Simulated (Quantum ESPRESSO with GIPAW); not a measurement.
# YN: how strain moves the 89Y line

GIPAW runs (PBEsol, plane-wave PAW from pslibrary 1.0.0 recipes, cutoffs 55 and 340 Ry, one 10×10×7 mesh for all shielding runs; Quantum ESPRESSO with GIPAW, a patched development version; no spin-orbit coupling, no macroscopic shape term) on YN, space group P6_3/mmc before straining. The cell below is strained equally along all axes, and the atoms keep their fractional coordinates.

```xyz
4
Lattice="4.0399 0.0000 0.0000 -2.0199 3.4986 0.0000 0.0000 0.0000 4.9298" Properties=species:S:1:pos:R:3 pbc="T T T"
Y     2.0199    1.1662    1.2325
Y     0.0000    2.3324    3.6974
N     2.0199    1.1662    3.6974
N     0.0000    2.3324    1.2325
```

The cell is a computed entry of the Materials Project; it need not be the form that is stable at ambient conditions.

The bonds are those of Y (atom 1; YN5). One row is withheld.

```
strain (%)  mean bond (Å)  σ_iso Y (ppm)  σ_iso N (ppm)  span Y (ppm)
      -1.5         2.3496        1728.86        -461.68         345.5
    -1.125         2.3586        1736.44        -461.02         344.2
     -0.75         2.3675        1743.67        -460.42         342.7
         0         2.3854        1757.17        -459.50         339.6
    +0.375         2.3944        1763.45        -459.16         338.0
     +0.75         2.4033        1769.41        -458.91         336.3
      +1.5         2.4212              ?              ?             ?
```

**Task.** Fit σ_iso of Y against strain, judge whether a straight line is enough, and predict the withheld row at +1.5 %.

1. With n = 6: Σx = -2.250, Σy = 10499.00, Σx² = 4.7812, Σxy = -3866.186.

2. Slope b = (nΣxy − ΣxΣy)/(nΣx² − (Σx)²) = 18.02 ppm per %, intercept a = (Σy − bΣx)/n = 1756.59 ppm.

3. Residuals (run less line), in the order of the table: -0.71, +0.12, +0.59, +0.58, +0.10, -0.69 ppm. They bend in one sense; the largest is 1.7 % of the range of σ, so a line serves for most purposes and a parabola takes up the rest: σ = 1757.18 + 17.159 x − 1.143 x², with residuals of 0.01 ppm or less.

4. At +1.5 % (outside the fitted range) the line gives 1783.61 ppm and the parabola 1780.34 ppm.

5. The run gives:

```
strain (%)  mean bond (Å)  σ_iso Y (ppm)  σ_iso N (ppm)  span Y (ppm)
      +1.5         2.4212        1780.34        -458.69         332.7
```

Prediction less run: the line misses by +3.27 ppm, the parabola hits it to the digits shown. By the parabola, a strain of +1 % changes σ of Y by +16.02 ppm and one of −1 % by -18.30 ppm; the mean slope is +18.02 ppm per %, or 7.6 ppm for 0.01 Å of mean bond length. The shift moves the opposite way, scaled by the slope of a reference line. Over the table σ of N goes from -461.68 to -458.69 ppm. Zero strain is the database's lattice, not this functional's rest cell, and neither cutoff nor mesh was tested for the slopes. The omitted shape term, common to all sites, changes with strain too. This build of gipaw.x prints that it is not audited and that its numbers are no references by themselves.

Measured cost of this study's runs, whether or not they are used above (PBEsol, YN, 4 atoms, k-mesh 10×10×7, cutoff 55 Ry), all on 4 MPI ranks of Arm Neoverse V1, shared host:

| program | run | runs | wall time |
| --- | --- | --- | --- |
| Quantum ESPRESSO's pw.x | SCF | 7 | 22 to 29 s each |
| Quantum ESPRESSO's gipaw.x | NMR shieldings | 7 | 5.9 to 6.6 min each |

Each time is that of one step. Some steps read the files of earlier runs, which need not all be listed here.

[Banner, clock, file and message-heading lines were taken out of the pw.x and gipaw.x logs.]

[Logs are printed without paths, hosts, clocks, repeated set-up lines and the standing remarks that a program may print on its own settings, such as how far it seeks lower states.]

[Hosts, paths, dates, database ids (printed as entryN), source tags and the programs' standing remarks are cut or masked in the printed files.]

[This study's Quantum ESPRESSO runs used a patched development version (8.0dev).]
